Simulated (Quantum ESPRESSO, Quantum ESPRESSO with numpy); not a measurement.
# CdBr2: polar coupling, polarons and model mobilities, part 2 of 2

Wanted: Fröhlich constants, polaron energies and a first estimate of mobilities in CdBr2. The cell was relaxed beforehand at this level; its volume lies 3.7 % under that of the starting entry.

Quantum ESPRESSO 7.5; DFT LDA, scalar-relativistic, plane waves, GBRV ultrasoft pseudopotentials.

So far. Step 5 (Linear response at Γ): The principal values of the ε∞ are 4.05, 4.75 and 4.75. Mean Born charge (rows field, columns displacement), before the sum rule: Cd1 2.37, Br2 -1.19 e. Step 6 (dynmat.x): The highest mode in this list at Γ, 165.4 cm⁻¹, has its largest share on Cd (59 % of the kinetic energy). The strongest infrared line lies at 118 cm⁻¹ (E_u L_3' I), followed by 165 (A_2u L_2' I).

The database entry behind the starting cell has ideal inner coordinates that were not refined, so it need not match the best structure at ambient conditions.

## (8) Zone-centre modes with the field of longitudinal waves

Contents of dynmat.in:

```
&INPUT
  fildyn = 'g.dyn'
  asr    = 'simple'
  fileig = 'dynmat.eig'
  q(1)   = 0.0
  q(2)   = 0.0
  q(3)   = 1.0
/
```

Run with:

```bash
> dynmat.x -in dynmat.in > dynmat.out
```

Log:

```text
[banner, memory and clock lines left out]
Program DYNMAT v.7.5

     Reading Dynamical Matrix from file g.dyn
     ...Force constants read
     ...epsilon and Z* read

     Polarizability (A^3 units)
     multiply by 0.460630 for Clausius-Mossotti correction
        24.143231    0.000000    0.000000
         0.000000   24.143231   -0.000000
         0.000000   -0.000000   19.634582

     IR activities are in (D/A)^2/amu units

# mode   [cm-1]    [THz]      IR
    1     -0.00   -0.0000    0.0000
    2     -0.00   -0.0000    0.0000
    3      0.00    0.0000    0.0000
[...]
freq (    7) =       3.538740 [THz] =     118.039661 [cm-1]
 (  0.000001   0.000000     0.708947   0.000000    -0.000000   0.000000   )
 ( -0.000001   0.000000    -0.498696   0.000000     0.000000   0.000000   )
 ( -0.000001   0.000000    -0.498696   0.000000     0.000000   0.000000   )
     freq (    8) =       4.509265 [THz] =     150.412893 [cm-1]
[...]
freq (    9) =       5.495136 [THz] =     183.298007 [cm-1]
[...]
( -0.000000   0.000000     0.000000   0.000000     0.498696   0.000000   )
 ( -0.000000   0.000000     0.000000   0.000000     0.498696   0.000000   )
 **************************************************************************
```

Wall time 0.47 s (1 thread of Arm Neoverse V1, shared host); peak memory 0.18 GiB.

## (9) Models fed with these numbers

The masses and dielectric data now enter closed formulas: Feynman's polaron for polar coupling, and, with the potentials and the stiffness, relaxation times for acoustic, polar and impurity scattering.

This step: DFT LDA, scalar-relativistic, plane waves, GBRV ultrasoft pseudopotentials (Quantum ESPRESSO with numpy post-processing).

Numbers from this step:

| Item | Value |
| --- | --- |
| electron hydrogenic level | 47.2 meV, effective-mass donor or acceptor, conductivity mass and static constant |
| electron bohr radius | 18.8 Å |

Parabolic valleys; elastic rates added, polar scattering with in-scattering (Rode's ladder). Electrons at 300 K, model:

| n = N_ionised (cm^-3) | mobility (cm²/Vs) | \|S\| (uV/K) | conductivity (S/cm) | power factor (uW/cm K²) |
| --- | --- | --- | --- | --- |
| 1.00e15 | 153 | 899 | 0.0244 | 0.0198 |
| 1.00e16 | 151 | 702 | 0.241 | 0.119 |
| 1.00e17 | 142 | 511 | 2.28 | 0.593 |
| 1.00e18 | 126 | 326 | 20.1 | 2.13 |
| 1.00e19 | 121 | 151 | 193 | 4.41 |
| 1.00e20 | 121 | 44 | 1940 | 3.69 |

Isotropic Froehlich model, one effective LO mode; binding, v, w, mass and radius near 0 K, while the mobility takes v and w at 300 K. Polarons, by row:

| carrier | Froehlich alpha | alpha hw (meV) | Feynman binding energy (meV) | v | w | model mass v²/w² (band masses) | radius (Å) | Hellwarth mobility at 300 K (cm²/Vs) |
| --- | --- | --- | --- | --- | --- | --- | --- | --- |
| electron | 1.17 | 25.6 | 26.1 | 3.08 | 2.79 | 1.22 | 64.5 | 119 |
| hole | 3.52 | 76.8 | 81.4 | 3.5 | 2.4 | 2.12 | 11.7 | 5.66 |

300 K, model. The mobility, electron, mobility by carriers:

| carriers (cm^-3) | mobility, electron, mobility (cm²/Vs) |
| --- | --- |
| 1.0e15 | 153 |
| 1.0e16 | 151 |
| 1.0e17 | 142 |
| 1.0e18 | 126 |
| 1.0e19 | 121 |
| 1.0e20 | 121 |

Models at n = N_ionised = 1e16 cm^-3; no intervalley or optical deformation scattering. Table of electron mobility by temperature; values in cm²/Vs:

| temperature (K) | Hellwarth polaron | acoustic | polar optical | impurity | total |
| --- | --- | --- | --- | --- | --- |
| 100 | 424 | 1.2e5 | 1130 | 9900 | 842 |
| 150 | 226 | 62600 | 408 | 15400 | 366 |
| 200 | 165 | 40700 | 247 | 21400 | 234 |
| 300 | 119 | 22200 | 154 | 34600 | 151 |
| 400 | 98.5 | 14400 | 123 | 49100 | 121 |
| 500 | 86.6 | 10300 | 107 | 64700 | 105 |
| 700 | 72.4 | 6220 | 89 | 98600 | 87.1 |

Models at n = N_ionised = 1e16 cm^-3; no intervalley or optical deformation scattering. Table of hole mobility, Hellwarth polaron by temperature:

| temperature (K) | hole mobility, Hellwarth polaron (cm²/Vs) |
| --- | --- |
| 100 | 17.3 |
| 150 | 9.5 |
| 200 | 7.27 |
| 300 | 5.66 |
| 400 | 4.97 |
| 500 | 4.56 |
| 700 | 4.04 |

Formulas: α = (e²/4πε₀ħ)(1/ε∞ − 1/ε₀)√(m/2ħω) with the density-of-states mass of one valley; Feynman's variational v and w at temperature (Ōsaka), with Hellwarth's mobility on the conductivity mass; acoustic rate ∝ D² kT g(E)/C; Brooks–Herring impurities; elastic rates added at each energy, and the polar term solved with its in-scattering on Rode's ladder of energies E ± ħω; hydrogenic level 13.6 eV · m/ε₀² on the conductivity mass. The relaxation-time rows were computed again from the same inputs, since a first pass had left out the in-scattering and read low.

The models took:

| Property | Result |
| --- | --- |
| masses from | DFT LDA, scalar-relativistic, plane waves, GBRV ultrasoft pseudopotentials  |
| coupling from | DFT LDA, scalar-relativistic, plane waves, GBRV ultrasoft pseudopotentials  |
| ε∞ | 4.513  |
| ε static | 8.115  |
| LO energy | 21.82 meV, effective (Hellwarth-Biaggio B) |
| longitudinal modulus | 46.1 GPa |
| potential reference | electrostatic potential at the nuclei  |
| electron DOS mass | 0.229 m_e, one valley and band |
| electron conductivity mass | 0.229 m_e |
| electron valleys or bands | 1  |
| electron deformation potential | 2.25 eV (0.5 at least) |
| hole DOS mass | 2.06 m_e, one valley and band |
| hole conductivity mass | 1.01 m_e |
| hole valleys or bands | 6  |

## (10) Summary of results

- electron polaron: α = 1.17, binding 26.1 meV, Hellwarth mobility (polar modes) 119 cm²/Vs at 300 K
- hole polaron: α = 3.52, binding 81.4 meV, Hellwarth mobility (polar modes) 5.66 cm²/Vs at 300 K
- electron mobility, model, 300 K, 1e17 cm⁻³: 142 cm²/Vs
- electron hydrogenic level: 47.2 meV, effective-mass donor or acceptor, conductivity mass and static constant
- electron bohr radius: 18.8 Å

What this shows: The relaxation-time mobilities include in-scattering, computed again from the inputs after a first pass without it. Both carriers couple with intermediate strength, and form large polarons of raised mass. No relaxation-time mobility is given for the hole: its polar coupling is too strong for a scattering picture. The continuum model cannot tell whether a carrier traps itself on a few atoms, as holes do in many halides and oxides. Two models stand side by side: the polaron model dresses the carrier and counts polar modes alone, while the relaxation-time model keeps the bare mass and adds acoustic and impurity scattering, so their mobilities need not agree. Hellwarth's formula also reads low where kT is well under the phonon energy, by about 3kT/2ħω. For electrons at 300 K and 1e16 cm⁻³ the polar optical scattering limits the model's mobility. The pressure coefficient in the table follows from the strain along each axis, since pressure strains this cell unevenly. The masses differ strongly by direction, which one averaged mobility hides. These are closed-form models on parabolic, isotropic bands, good for trends. They leave out intervalley, optical deformation and piezoelectric scattering, so where polar coupling is weak the mobilities can be several times too high, for holes up to ten times. Semilocal functionals usually give gaps that are too small, and light masses that are too light along with them. Spin–orbit coupling is left out, which can shift and split bands of the heavier elements. Below cubic symmetry pressure strains the axes unequally, so the pressure coefficient is built from the potentials along the axes and differs from −a/B.

[Launcher and loader lines and one remark on files are left out of these logs.]

[Logs are printed without paths, hosts, clocks, repeated set-up lines and the standing remarks that a program may print on its own settings, such as how far it seeks lower states.]

[Hosts, paths, dates, database ids (printed as entryN), source tags and the programs' standing remarks are cut or masked in the printed files.]
